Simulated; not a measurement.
## The substitutional impurity W_Si in SiO2 (P3_121) at charge 0

How does the lattice of SiO2 (P3_121) respond to W_Si at charge 0, and which states lie at the filling edge? The model is a cell of 72 host atoms with 1 Si taken out and 1 W put in.

Program: an electronic-structure code. Level of theory: plane-wave PAW DFT, r2SCAN; relaxation and single points of a defect supercell. Results are calculated unless marked as measured.

## (1) The starting structure

The cell holds 72 atoms: 23 Si, 48 O and 1 W. Cell: a = 9.842 Å, b = 9.842 Å, c = 10.833 Å, α = 90.0°, β = 90.0°, γ = 120.0°. It derives from SiO2 (space group P3_121). Nearest the centre at fractional (0.266, 0.266, 0.500): W10 at 0.00 Å, O9 at 1.61 Å, O14 at 1.61 Å, O16 at 1.62 Å, O4 at 1.62 Å, Si30 at 3.06 Å, Si38 at 3.06 Å, Si12 at 3.06 Å.

Screening for the image-charge correction: ε∞ = (2.49, 2.49, 2.52), ε0 = (4.64, 4.64, 4.86), computed on the host (DFPT, PBEsol, on the r2SCAN cell), and a cell off the functional's own equilibrium shifts the ionic part.

The cell's shortest repeat is 9.8 Å.

## (2) Relaxing the atoms, r2SCAN

Each atom starts 0.05 Å or so off its site in a random direction: a symmetric start keeps its symmetry, and would miss off-centre moves and Jahn–Teller distortions. Forces are taken at one point at (¼, ¼, ¼).

A first try with fixed occupations did not converge (80 cycles in all, 95 s). This run has a Fermi–Dirac width of 0.01 eV.

Input file q0.relax_smeared/input.yaml:

```yaml
crystal:
  lattice:
    - [9.84220413, 0.0, 0.0]
    - [-4.92110207, 8.52359881, 0.0]
    - [0.0, 0.0, 10.83306953]
  atoms:
    - { symbol: Si, position: [0.26551436, 0.26551436, 0.0] }
    - { symbol: Si, position: [0.0, 0.23448564, 0.33333333] }
    - { symbol: Si, position: [0.23448564, 0.0, 0.16666667] }
    - { symbol: O, position: [0.13451903, 0.2066065, 0.39229212] }
    - { symbol: O, position: [0.2933935, 0.42791253, 0.05895878] }
    - { symbol: O, position: [0.07208747, 0.36548097, 0.22562545] }
    - { symbol: O, position: [0.2066065, 0.13451903, 0.10770788] }
    - { symbol: O, position: [0.36548097, 0.07208747, 0.27437455] }
    - { symbol: O, position: [0.42791253, 0.2933935, 0.44104122] }
    - { symbol: W, position: [0.26551436, 0.26551436, 0.5] }
    - { symbol: Si, position: [0.0, 0.23448564, 0.83333333] }
    - { symbol: Si, position: [0.23448564, 0.0, 0.66666667] }
    - { symbol: O, position: [0.13451903, 0.2066065, 0.89229212] }
    - { symbol: O, position: [0.2933935, 0.42791253, 0.55895878] }
    - { symbol: O, position: [0.07208747, 0.36548097, 0.72562545] }
    - { symbol: O, position: [0.2066065, 0.13451903, 0.60770788] }
    - { symbol: O, position: [0.36548097, 0.07208747, 0.77437455] }
    - { symbol: O, position: [0.42791253, 0.2933935, 0.94104122] }
    - { symbol: Si, position: [0.26551436, 0.76551436, 0.0] }
    - { symbol: Si, position: [0.0, 0.73448564, 0.33333333] }
    - { symbol: Si, position: [0.23448564, 0.5, 0.16666667] }
    - { symbol: O, position: [0.13451903, 0.7066065, 0.39229212] }
    - { symbol: O, position: [0.2933935, 0.92791253, 0.05895878] }
    - { symbol: O, position: [0.07208747, 0.86548097, 0.22562545] }
    - { symbol: O, position: [0.2066065, 0.63451903, 0.10770788] }
    - { symbol: O, position: [0.36548097, 0.57208747, 0.27437455] }
    - { symbol: O, position: [0.42791253, 0.7933935, 0.44104122] }
    - { symbol: Si, position: [0.26551436, 0.76551436, 0.5] }
    - { symbol: Si, position: [0.0, 0.73448564, 0.83333333] }
    - { symbol: Si, position: [0.23448564, 0.5, 0.66666667] }
    - { symbol: O, position: [0.13451903, 0.7066065, 0.89229212] }
    - { symbol: O, position: [0.2933935, 0.92791253, 0.55895878] }
    - { symbol: O, position: [0.07208747, 0.86548097, 0.72562545] }
    - { symbol: O, position: [0.2066065, 0.63451903, 0.60770788] }
    - { symbol: O, position: [0.36548097, 0.57208747, 0.77437455] }
    - { symbol: O, position: [0.42791253, 0.7933935, 0.94104122] }
    - { symbol: Si, position: [0.76551436, 0.26551436, 0.0] }
    - { symbol: Si, position: [0.5, 0.23448564, 0.33333333] }
    - { symbol: Si, position: [0.73448564, 0.0, 0.16666667] }
    - { symbol: O, position: [0.63451903, 0.2066065, 0.39229212] }
    - { symbol: O, position: [0.7933935, 0.42791253, 0.05895878] }
    - { symbol: O, position: [0.57208747, 0.36548097, 0.22562545] }
    - { symbol: O, position: [0.7066065, 0.13451903, 0.10770788] }
    - { symbol: O, position: [0.86548097, 0.07208747, 0.27437455] }
    - { symbol: O, position: [0.92791253, 0.2933935, 0.44104122] }
    - { symbol: Si, position: [0.76551436, 0.26551436, 0.5] }
    - { symbol: Si, position: [0.5, 0.23448564, 0.83333333] }
    - { symbol: Si, position: [0.73448564, 0.0, 0.66666667] }
    - { symbol: O, position: [0.63451903, 0.2066065, 0.89229212] }
    - { symbol: O, position: [0.7933935, 0.42791253, 0.55895878] }
    - { symbol: O, position: [0.57208747, 0.36548097, 0.72562545] }
    - { symbol: O, position: [0.7066065, 0.13451903, 0.60770788] }
    - { symbol: O, position: [0.86548097, 0.07208747, 0.77437455] }
    - { symbol: O, position: [0.92791253, 0.2933935, 0.94104122] }
    - { symbol: Si, position: [0.76551436, 0.76551436, 0.0] }
    - { symbol: Si, position: [0.5, 0.73448564, 0.33333333] }
    - { symbol: Si, position: [0.73448564, 0.5, 0.16666667] }
    - { symbol: O, position: [0.63451903, 0.7066065, 0.39229212] }
    - { symbol: O, position: [0.7933935, 0.92791253, 0.05895878] }
    - { symbol: O, position: [0.57208747, 0.86548097, 0.22562545] }
    - { symbol: O, position: [0.7066065, 0.63451903, 0.10770788] }
    - { symbol: O, position: [0.86548097, 0.57208747, 0.27437455] }
    - { symbol: O, position: [0.92791253, 0.7933935, 0.44104122] }
    - { symbol: Si, position: [0.76551436, 0.76551436, 0.5] }
    - { symbol: Si, position: [0.5, 0.73448564, 0.83333333] }
    - { symbol: Si, position: [0.73448564, 0.5, 0.66666667] }
    - { symbol: O, position: [0.63451903, 0.7066065, 0.89229212] }
    - { symbol: O, position: [0.7933935, 0.92791253, 0.55895878] }
    - { symbol: O, position: [0.57208747, 0.86548097, 0.72562545] }
    - { symbol: O, position: [0.7066065, 0.63451903, 0.60770788] }
    - { symbol: O, position: [0.86548097, 0.57208747, 0.77437455] }
    - { symbol: O, position: [0.92791253, 0.7933935, 0.94104122] }
  host:
    repeats: [2, 2, 2]
    atoms:
      - { symbol: Si, position: [0.53102872, 0.53102872, 0.0] }
      - { symbol: Si, position: [0.0, 0.46897128, 0.66666667] }
      # ... 7 more atoms of the perfect host
basis:
  ecutwfc: 500
  xc_grid: 2
hamiltonian:
  xc: r2scan
  pseudopotentials: { kind: paw, paw: { folder: soft_1 } }
kpoints:
  mp_grid: { grid: [1, 1, 1], shift: [0.25, 0.25, 0.25] }
scf:
  occupations: { method: fermi_dirac, width: 0.01 }
  max_iter: 80
output:
  forces: true
  charged_corrections:
    epsilon: [2.49, 2.49, 2.52]
    static_epsilon: [4.64, 4.64, 4.86]
    defect_position: [0.265514, 0.265514, 0.5]
relax:
  f_tol: 0.02
  max_steps: 80
  random_displacement: { amplitude: 0.05, seed: 1856 }
checkpoint:
  write: "../q0.relax_smeared.run"
  compress: false
  write_wavefunctions: true
  write_every: 100000
```

Launch:

```bash
$ dft run input.yaml --threads 4 --pin off --max-ram 15073MiB --backend cpu --events-out ev --progress --plain --runs-dir out
```

Numbers of over 12 decimals in the logs are rounded to 6 here.

Output:

```text
[... repeated set-up lines and file paths are left out, and long positions are rounded to six places ...]
Engine: dft, aarch64-unknown-linux-gnu
Pseudopotentials: kind: paw
Pseudopotential: Si, paw, valence charge 4, recommended cutoff 500 eV (meta_gga), soft_1/Si.paw
Pseudopotential: O, paw, valence charge 6, recommended cutoff 500 eV (meta_gga), soft_1/O.paw
Pseudopotential: W, paw, valence charge 14, recommended cutoff 500 eV (meta_gga), soft_1/W.paw
Functional definition: r2SCAN
  parameter k0 = 0.174
  parameter k1 = 0.065
  parameter a1 = 4.9479
  exchange = r2scan_x(k0 = k0, k1 = k1, a1 = a1)
  correlation = r2scan_c
Crystal: 72 atoms, lattice volume = 908.797 Å³
Basis set: ecut = 500 eV, 23025 PW (Γ), exchange–correlation on 144×144×160 points (8 copies of the dense FFT grid, shifted against one another)
Bands: 269, of which v1, the nominal top of the filled ones, is band 197 counted from 1 (196 counted from 0)
Symmetry: 1 space group operations
k-points: 1
Non-local potential: Si, projectors of the file, l = 0: 2, l = 1: 2, l = 2: 1
Non-local potential: O, projectors of the file, l = 0: 2, l = 1: 2, l = 2: 1
Non-local potential: W, projectors of the file, l = 0: 3, l = 1: 2, l = 2: 2, l = 3: 1
PAW form: soft (Blöchl's): semilocal exchange-correlation on the pseudo side does not see the compensation charge
PAW frozen core: Si, regenerated for the run's functional (the file was generated under x = pbe(κ = 0.804, μ = 0.219515), c = pbe(β = 0.066725))
PAW frozen core: O, regenerated for the run's functional (the file was generated under x = pbe(κ = 0.804, μ = 0.219515), c = pbe(β = 0.066725))
PAW frozen core: W, regenerated for the run's functional (the file was generated under x = pbe(κ = 0.804, μ = 0.219515), c = pbe(β = 0.066725))
PAW one-centre angular grid: Si, 302 points (default); XC on 160 Gauss nodes
PAW one-centre angular grid: O, 302 points (default); XC on 160 Gauss nodes
PAW one-centre angular grid: W, 590 points (default); XC on 160 Gauss nodes
Initial density: superposition of atomic densities (chi_scale 0.1, normalization cell, long waves kept (reshape's long-wave potential 0.10 eV rms))
Initial wavefunctions: pseudopotential atomic-orbital guess
Functional: x = r2scan, c = r2scan; τ floored in thin density (d = 2e-4 eV/Å³)
SCF iter   1: F=—  HF=-52494.930321 eV  |F-HF|=—  |Δ(HF+E_count)|=         —  Δρ=1.33e-1  dr2=1.47e2  dr2_τ=1.76e1  ethr=3.10e-3  ⟨swp⟩=6.0  Hψ=1199  notcnv=0  defer=26
preconditioner: auto → Resta (q_TF=auto, 2.374 Å⁻¹)  ε∞=3.0  [insulator: Δε(μ)=0.118 eV  Ē_g=14.976 eV  σ=0.010 eV  W_gap=0.99  n_scr=212 (ndim 8)  ℏωp=21.0 eV  f_vac=0.005  D(μ)=1.10/eV (n_scr^D=0)  ε∞_Penn≈3.0]
SCF iter   2: F=—  HF=-52460.613114 eV  |F-HF|=—  |Δ(HF+E_count)|=    3.43e1  Δρ=4.78e-2  dr2=1.14e1  dr2_τ=3.12e0  ethr=3.10e-3  ⟨swp⟩=4.0  Hψ=530  notcnv=0  defer=62
SCF iter   3: F=—  HF=-52463.644014 eV  |F-HF|=—  |Δ(HF+E_count)|=    3.03e0  Δρ=2.64e-2  dr2=3.52e0  dr2_τ=5.72e-1  ethr=2.90e-3  ⟨swp⟩=3.0  Hψ=423  notcnv=0  defer=62
SCF iter   4: F=—  HF=-52464.066630 eV  |F-HF|=—  |Δ(HF+E_count)|=   4.23e-1  Δρ=1.99e-2  dr2=2.29e0  dr2_τ=4.66e-1  ethr=8.92e-4  ⟨swp⟩=3.0  Hψ=522  notcnv=0  defer=62
SCF iter   5: F=—  HF=-52464.016290 eV  |F-HF|=—  |Δ(HF+E_count)|=   5.03e-2  Δρ=1.05e-2  dr2=5.40e-1  dr2_τ=1.04e-1  ethr=5.82e-4  ⟨swp⟩=4.0  Hψ=420  notcnv=0  defer=62
SCF iter   6: F=—  HF=-52463.985714 eV  |F-HF|=—  |Δ(HF+E_count)|=   3.06e-2  Δρ=6.56e-3  dr2=2.10e-1  dr2_τ=1.71e-2  ethr=1.37e-4  ⟨swp⟩=2.0  Hψ=319  notcnv=0  defer=62
SCF iter   7: F=—  HF=-52464.011731 eV  |F-HF|=—  |Δ(HF+E_count)|=   2.60e-2  Δρ=7.99e-3  dr2=7.50e-1  dr2_τ=5.87e-2  ethr=5.32e-5  ⟨swp⟩=4.0  Hψ=229  notcnv=0  defer=62  recentre
SCF iter   8: F=—  HF=-52463.987736 eV  |F-HF|=—  |Δ(HF+E_count)|=   2.40e-2  Δρ=3.54e-3  dr2=6.65e-2  dr2_τ=2.10e-2  ethr=5.32e-5  ⟨swp⟩=4.0  Hψ=225  notcnv=0  defer=62
SCF iter   9: F=—  HF=-52463.989946 eV  |F-HF|=—  |Δ(HF+E_count)|=   2.21e-3  Δρ=3.73e-3  dr2=6.91e-2  dr2_τ=1.94e-3  ethr=1.69e-5  ⟨swp⟩=2.0  Hψ=321  notcnv=0  defer=62
SCF iter  10: F=—  HF=-52463.990000 eV  |F-HF|=—  |Δ(HF+E_count)|=   5.42e-5  Δρ=1.13e-3  dr2=1.14e-2  dr2_τ=2.19e-3  ethr=1.69e-5  ⟨swp⟩=3.0  Hψ=217  notcnv=0  defer=62
SCF iter  11: F=—  HF=-52463.990254 eV  |F-HF|=—  |Δ(HF+E_count)|=   2.54e-4  Δρ=1.13e-3  dr2=6.55e-3  dr2_τ=5.12e-4  ethr=2.90e-6  ⟨swp⟩=2.0  Hψ=218  notcnv=0  defer=62
SCF iter  12: F=—  HF=-52463.991101 eV  |F-HF|=—  |Δ(HF+E_count)|=   8.47e-4  Δρ=1.06e-3  dr2=5.56e-3  dr2_τ=4.66e-4  ethr=1.66e-6  ⟨swp⟩=1.0  Hψ=207  notcnv=0  defer=62
SCF iter  13: F=—  HF=-52463.990939 eV  |F-HF|=—  |Δ(HF+E_count)|=   1.62e-4  Δρ=4.51e-4  dr2=9.71e-4  dr2_τ=1.49e-4  ethr=1.41e-6  ⟨swp⟩=1.0  Hψ=207  notcnv=0  defer=62
SCF iter  14: F=—  HF=-52463.990927 eV  |F-HF|=—  |Δ(HF+E_count)|=   1.15e-5  Δρ=2.77e-4  dr2=3.55e-4  dr2_τ=1.88e-5  ethr=2.46e-7  ⟨swp⟩=1.0  Hψ=207  notcnv=0  defer=62
SCF iter  15: F=—  HF=-52463.990918 eV  |F-HF|=—  |Δ(HF+E_count)|=   9.24e-6  Δρ=6.86e-5  dr2=2.19e-5  dr2_τ=1.00e-6  ethr=9.01e-8  ⟨swp⟩=1.0  Hψ=207  notcnv=0  defer=62
SCF iter  16: F=-52463.990916 eV  HF=-52463.990917 eV  |F-HF|=6.69e-7  |Δ(HF+E_count)|=   1.14e-6  Δρ=1.78e-5  dr2=1.55e-6  dr2_τ=2.61e-7  ethr=2.54e-9  ⟨swp⟩=4.0  Hψ=737  notcnv=0
SCF 1 converged in 16 iterations: F = -52463.990916 eV  dr2 = 1.55e-6
  greatest PAW one-centre occupation: 1.000 electrons in one spin orbital (limit 2), on the W atom at site 9 (counted from 0), in its partial waves of l = 0
relax step   1: F+E_penalty+E_count = -52463.99091596 eV  Δ(F+E_penalty+E_count) = +0.000e0 eV  max|allowed force component| = 1.413e1 eV/Å  Δτ_max = 0.0000 Å  (16 SCF iters, dr2 threshold 1.00e-5 eV, accepted)
[... the SCF cycles and remarks between the steps are left out from here to the last step ...]
relax step   2: F+E_penalty+E_count = -52472.35211321 eV  Δ(F+E_penalty+E_count) = -8.361e0 eV  max|allowed force component| = 3.280e0 eV/Å  Δτ_max = 0.1966 Å  (15 SCF iters, dr2 threshold 1.00e-4 eV, accepted)
relax step   3: F+E_penalty+E_count = -52474.56010745 eV  Δ(F+E_penalty+E_count) = -2.208e0 eV  max|allowed force component| = 9.917e-1 eV/Å  Δτ_max = 0.2000 Å  (12 SCF iters, dr2 threshold 1.00e-4 eV, accepted)
relax step   4: F+E_penalty+E_count = -52475.14260133 eV  Δ(F+E_penalty+E_count) = -5.825e-1 eV  max|allowed force component| = 9.462e-1 eV/Å  Δτ_max = 0.2000 Å  (7 SCF iters, dr2 threshold 6.15e-5 eV, accepted)
relax step   5: F+E_penalty+E_count = -52475.35184587 eV  Δ(F+E_penalty+E_count) = -2.092e-1 eV  max|allowed force component| = 1.084e0 eV/Å  Δτ_max = 0.1948 Å  (7 SCF iters, dr2 threshold 8.18e-5 eV, accepted)
relax step   6: F+E_penalty+E_count = -52475.64378266 eV  Δ(F+E_penalty+E_count) = -2.919e-1 eV  max|allowed force component| = 3.898e-1 eV/Å  Δτ_max = 0.2000 Å  (7 SCF iters, dr2 threshold 1.00e-4 eV, accepted)
relax step   7: F+E_penalty+E_count = -52475.68673131 eV  Δ(F+E_penalty+E_count) = -4.295e-2 eV  max|allowed force component| = 2.677e-1 eV/Å  Δτ_max = 0.0994 Å  (7 SCF iters, dr2 threshold 1.96e-5 eV, accepted)
relax step   8: F+E_penalty+E_count = -52475.69157911 eV  Δ(F+E_penalty+E_count) = -4.848e-3 eV  max|allowed force component| = 2.027e-1 eV/Å  Δτ_max = 0.0518 Å  (6 SCF iters, dr2 threshold 9.26e-6 eV, accepted)
relax step   9: F+E_penalty+E_count = -52475.69513345 eV  Δ(F+E_penalty+E_count) = -3.554e-3 eV  max|allowed force component| = 2.502e-2 eV/Å  Δτ_max = 0.0216 Å  (5 SCF iters, dr2 threshold 1.94e-5 eV, accepted)
relax step  10: F+E_penalty+E_count = -52475.69513883 eV  Δ(F+E_penalty+E_count) = -5.378e-6 eV  max|allowed force component| = 2.532e-2 eV/Å  Δτ_max = 0.0000 Å  (4 SCF iters, accepted)
SCF iter   1: F=—  HF=-52475.693157 eV  |F-HF|=—  |Δ(HF+E_count)|=         —  Δρ=6.26e-4  dr2=2.55e-3  dr2_τ=3.65e-2  ethr=6.97e-6  ⟨swp⟩=6.0  Hψ=750  notcnv=0  defer=67
SCF iter   2: F=—  HF=-52475.695108 eV  |F-HF|=—  |Δ(HF+E_count)|=   1.95e-3  Δρ=3.80e-4  dr2=1.01e-3  dr2_τ=3.79e-5  ethr=6.48e-7  ⟨swp⟩=2.0  Hψ=507  notcnv=0  defer=67
SCF iter   3: F=—  HF=-52475.694888 eV  |F-HF|=—  |Δ(HF+E_count)|=   2.20e-4  Δρ=1.62e-4  dr2=1.49e-4  dr2_τ=2.40e-5  ethr=2.57e-7  ⟨swp⟩=2.0  Hψ=383  notcnv=0  defer=67
SCF iter   4: F=—  HF=-52475.694867 eV  |F-HF|=—  |Δ(HF+E_count)|=   2.11e-5  Δρ=7.03e-5  dr2=2.26e-5  dr2_τ=2.25e-6  ethr=3.78e-8  ⟨swp⟩=2.0  Hψ=322  notcnv=0  defer=67
SCF iter   5: F=—  HF=-52475.695634 eV  |F-HF|=—  |Δ(HF+E_count)|=   7.67e-4  Δρ=2.84e-5  dr2=6.72e-6  dr2_τ=8.29e-7  ethr=5.73e-9  ⟨swp⟩=2.0  Hψ=386  notcnv=0  defer=67
SCF iter   6: F=—  HF=-52475.695632 eV  |F-HF|=—  |Δ(HF+E_count)|=   1.36e-6  Δρ=1.25e-5  dr2=1.09e-6  dr2_τ=8.62e-8  ethr=1.71e-9  ⟨swp⟩=2.0  Hψ=350  notcnv=0  defer=67
SCF iter   7: F=—  HF=-52475.695632 eV  |F-HF|=—  |Δ(HF+E_count)|=   3.34e-7  Δρ=4.21e-6  dr2=1.14e-7  dr2_τ=7.23e-9  ethr=2.76e-10  ⟨swp⟩=2.0  Hψ=350  notcnv=0  defer=67
SCF iter   8: F=-52475.695632 eV  HF=-52475.695632 eV  |F-HF|=1.31e-10  |Δ(HF+E_count)|=   2.24e-8  Δρ=7.40e-7  dr2=3.93e-9  dr2_τ=4.81e-10  ethr=2.54e-11  ⟨swp⟩=4.0  Hψ=810  notcnv=0
SCF 11 converged in 8 iterations: F = -52475.695632 eV  dr2 = 3.93e-9
relax step  11: F+E_penalty+E_count = -52475.69563200 eV  Δ(F+E_penalty+E_count) = -4.932e-4 eV  max|allowed force component| = 6.782e-3 eV/Å  Δτ_max = 0.0096 Å  (8 SCF iters, accepted)
NSCF: frozen V_eff on 1 k-points
the band table was solved once a step of the walk had ended and its energy, with any forces and stress, was formed, with the checks that follow a solve (1280 applications of the Hamiltonian). They found nothing against the state; [...]
iter 1 solved again at ethr=1.02e-12 eV; its pass at ethr=3.10e-3 eV (dr2=4.01e-9 eV) is discarded
SCF iter   1: F=—  HF=-52475.695632 eV  |F-HF|=—  |Δ(HF+E_count)|=         —  Δρ=7.38e-7  dr2=3.93e-9  dr2_τ=4.80e-10  ethr=1.02e-12  ⟨swp⟩=2.0  Hψ=942  notcnv=0
SCF iter   2: F=-52475.695632 eV  HF=-52475.695632 eV  |F-HF|=4.37e-10  |Δ(HF+E_count)|=  9.60e-10  Δρ=2.82e-7  dr2=6.72e-10  dr2_τ=9.43e-11  ethr=1.00e-12  ⟨swp⟩=3.0  Hψ=612  notcnv=0
SCF 12 converged in 2 iterations: F = -52475.695632 eV  dr2 = 6.72e-10
NSCF: frozen V_eff on 1 k-points
the band table was solved once a step of the walk had ended and its energy, with any forces and stress, was formed, with the checks that follow a solve (932 applications of the Hamiltonian). They found nothing against the state; [...]
SCF converged after 2 iterations
Free energy (F): -52475.695632 eV
Harris-Foulkes:  -52475.695632 eV  (|F-HF|=4.37e-10)
Internal energy: -52475.695632 eV  (E = F + TS)
E sigma→0 (E₀):  -52475.695632 eV
Fermi energy:    6.891018 eV
--- Per-component energies (eV) ---
  E_band       = -2177.133787
  E_kinetic    = 9771.891427
  E_local      = -24741.259330  (includes V_loc(G=0)·N_el)
  E_nonlocal   = 2947.433374
  E_hartree    = 9150.519258
  E_xc         = -4916.189028
  E_vxc        = -6418.985023  (∫ρ·V_xc dr)
  E_paw        = -28492.199645  (= ΣΔE_a)
  E_vpaw       = -2436.339517  (= ΣTr[D̂ρ^β])
  E_aug_tail   = 0.013671  (compensation charges beyond the density's cutoff)
  E_vtau       = 399.073172  (kinetic-family band-sum trace: ∫τ·v_τ [+ j·A + Jᵃ·Aᵃ] dr)
  E_ewald      = -16192.026071
  E_core_change = -3.879289  (= ΣΔE_core)
  E_smearing   = -0.000000  (= −TS)
  E_closure    = -0.000000  (closes the sum)
  Σ components = -52475.695632   (vs F -52475.695632, Δ=0.00e0)
--- Forces (eV/Å), atoms counted from 1 ---
  atom   1  Si    -0.00099866    -0.00119850     0.00015171
  atom   2  Si    -0.00609878    -0.00351543    -0.00280248
  [... 1 atom left out ...]
  atom   4  O      0.00385288    -0.00092491     0.00473655
  [... 4 atoms left out ...]
  atom   9  O     -0.00023596    -0.00053241    -0.00090637
  atom  10  W      0.00311921     0.00677022     0.00054354
  [... 1 atom left out ...]
  atom  12  Si     0.00024141    -0.00479762     0.00203465
  [... 1 atom left out ...]
  atom  14  O     -0.00040789    -0.00011817    -0.00083270
  [... 1 atom left out ...]
  atom  16  O      0.00188169     0.00123860    -0.00544220
  [... 13 atoms left out ...]
  atom  30  Si    -0.00340270     0.00057332     0.00111798
  [... 1 atom left out ...]
  atom  32  O      0.00009290     0.00050915    -0.00111041
  [... 5 atoms left out ...]
  atom  38  Si    -0.00034619    -0.00512545     0.00026460
  [... 34 atoms left out ...]
  max |Σ_I F_I| component: 1.21e-3 eV/Å
--- Band table (eV) ---
  k-point 0: bands = ["-71.4981", "-35.5665", "-35.5120", "-34.4698", [... 261 left out ...] "15.0531", "15.0845", "15.1562", "15.2126"]
--- Relaxed structure (11 steps of the walk, 11 accepted, 0 SCFs on fresh bases) ---
  F+E_penalty+E_count = -52475.69563200 eV   max|allowed force component| = 6.782e-3 eV/Å
  atoms:
    - { symbol: Si, position: [0.268764, 0.268621, -2.6458076967832867e-5] }
    - { symbol: Si, position: [-0.007787, 0.222158, 0.329947] }
    [... 1 atom left out ...]
    - { symbol: O, position: [0.113311, 0.165881, 0.379317] }
    [... 4 atoms left out ...]
    - { symbol: O, position: [0.440206, 0.345353, 0.394534] }
    - { symbol: W, position: [0.268101, 0.267820, 0.500060] }
    [... 1 atom left out ...]
    - { symbol: Si, position: [0.222241, -0.008174, 0.670008] }
    [... 1 atom left out ...]
    - { symbol: O, position: [0.345477, 0.439743, 0.605769] }
    [... 1 atom left out ...]
    - { symbol: O, position: [0.165880, 0.112876, 0.620651] }
    [... 13 atoms left out ...]
    - { symbol: Si, position: [0.245034, 0.506187, 0.678567] }
    [... 1 atom left out ...]
    - { symbol: O, position: [0.284223, 0.922931, 0.561906] }
    [... 5 atoms left out ...]
    - { symbol: Si, position: [0.506575, 0.245013, 0.321479] }
    [... 34 atoms left out ...]
```

It took 4.1 min on 4 threads of Arm Neoverse V1, shared host; peak memory 2.2 GiB; 16 min of CPU time.

(Continued in part 2 of 2.)

[Logs are printed without paths, hosts, clocks, repeated set-up lines and the standing remarks that a program may print on its own settings, such as how far it seeks lower states.]

[Hosts, paths, dates, database ids (printed as entryN), source tags and the programs' standing remarks are cut or masked in the printed files.]

[A defect's name tells the site on which it was built; relaxed atoms can leave that site.]

[For some hosts the program warned that the k-mesh of the response run may be too coarse for force constants and the static dielectric constant; such warnings are not shown here.]
